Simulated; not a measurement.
# How P-1 (COD entry) HgC4F6 changes with atoms in the cell

Do the results settle as the cell grows, and how fast does the cost rise?

Computed with an electronic-structure code: Kohn-Sham DFT, r2SCAN, PAW (set soft_2). Every run is a single point, with the atoms held where the recipe put them (cutoff of the plane-wave runs 500 eV, gaussian smearing of 0.05 eV).

First member: P-1 (COD entry) HgC4F6 (cell 4.956, 5.733, 6.394, 104.6, 109.3, 107.2), 2 x 2 x 1 conventional cells; ideal positions.

Last member: P-1 (COD entry) HgC4F6 (cell 4.956, 5.733, 6.394, 104.6, 109.3, 107.2), 2 x 2 x 4 conventional cells; ideal positions.

The members:

| atoms in the cell | reduced formula | atoms | valence electrons | k-mesh | basis | density (g/cm³) |
| --- | --- | --- | --- | --- | --- | --- |
| 44 | HgC4F6 | 44 | 312 | 1×1×1 | plane waves | 3.99 |
| 88 | HgC4F6 | 88 | 624 | 1×1×1 | plane waves | 3.99 |
| 176 | HgC4F6 | 176 | 1248 | 1×1×1 | plane waves | 3.99 |

The input of the first member, without its atom lines; other members have their own cell and atoms, and may differ in mesh, basis and outputs:

```yaml
crystal:
  lattice:
    - [9.912, 0.0, 0.0]
    - [-3.38294, 10.95559, 0.0]
    - [-2.11542, -2.33664, 5.56312]
  atoms:
    [... 44 lines ...]
kpoints:
  mp_grid: { grid: [1, 1, 1] }
hamiltonian:
  xc: r2scan
scf:
  occupations: { method: gaussian, width: 0.05 }
output:
  forces: true
  stress: true
  populations: intrinsic
  dos:
    method: { smearing: { sigma: 0.1 } }
    de: 0.1
    projected: { site_lists: { C: [C], F: [F], Hg: [Hg] } }
  eigenvalues: true
  write_density: true
  write_potential: true
  volumetric_format: npy
```

Q: What do these runs give, and what do they cost?

Results; charges are mean intrinsic-atomic-orbital charges in e:

| atoms in the cell | energy less the largest cell's (meV/atom) | pressure (GPa) | r.m.s. force (eV/Å) | gap (eV) | q(Hg) | q(C) | q(F) |
| --- | --- | --- | --- | --- | --- | --- | --- |
| 44 | -8.1 | 4.48 | 0.452 | 4.16 | +1.10 | +0.13 | -0.27 |
| 88 | 0.1 | 4.74 | 0.468 | 3.92 | +1.11 | +0.13 | -0.27 |
| 176 | 0.0 | 4.74 | 0.468 | 3.92 | +1.11 | +0.13 | -0.27 |

The gap is that between the highest filled and lowest empty Kohn-Sham level on the run's k-points.

Bonds in each cell, which the recipe sets and DFT didn't move; cutoffs follow each cell's own g(r) within set bounds (mean length in Å, and neighbours of the second kind about the first):

| atoms in the cell | C-F length | C-F count | C-C length | C-C count |
| --- | --- | --- | --- | --- |
| 44 | 1.323 | 1.50 | 1.317 | 1.00 |
| 88 | 1.323 | 1.50 | 1.317 | 1.00 |
| 176 | 1.323 | 1.50 | 1.317 | 1.00 |

Cost on 8 threads of Arm Neoverse V2, shared host:

| atoms in the cell | atoms | basis | k-mesh | SCF cycles | time | host memory (GiB) | Δ force from the first basis (meV/Å) |
| --- | --- | --- | --- | --- | --- | --- | --- |
| 44 | 44 | plane waves | 1×1×1 | 8 | 6.5 s | 2.0 | - |
| 44 | 44 | support functions | 1×1×1 | 14 | 5.3 min | 7.4 | 4.1 |
| 88 | 88 | plane waves | 1×1×1 | 9 | 20 s | 3.8 | - |
| 176 | 176 | plane waves | 1×1×1 | 9 | 82 s | 9.1 | - |

The force difference holds the basis error of the plane-wave run too, whose cutoff is lower than the one behind the functions' grid. Times include the outputs that each run asked for, on hosts shared with other jobs.

The energy per atom of the smallest cell lies 8.1 meV below that of the largest; what changes from cell to cell is the k-sampling. The two largest cells differ by 0.1 meV/atom. The gap goes from 4.16 eV at 44 to 3.92 eV at 176 atoms; some meshes are coarse and needn't hold the band edges. The pressure goes from 4.5 GPa at 44 to 4.7 GPa at 176 atoms. Along some axis the sampled length (cell times mesh) is the same in the first and the last member, so the sampling there doesn't improve.

Caveats: No spin–orbit coupling is included, so levels derived from the heavy atoms are approximate.

[Logs are printed without paths, hosts, clocks, repeated set-up lines and the standing remarks that a program may print on its own settings, such as how far it seeks lower states.]

[Hosts, paths, dates, database ids (printed as entryN), source tags and the programs' standing remarks are cut or masked in the printed files.]
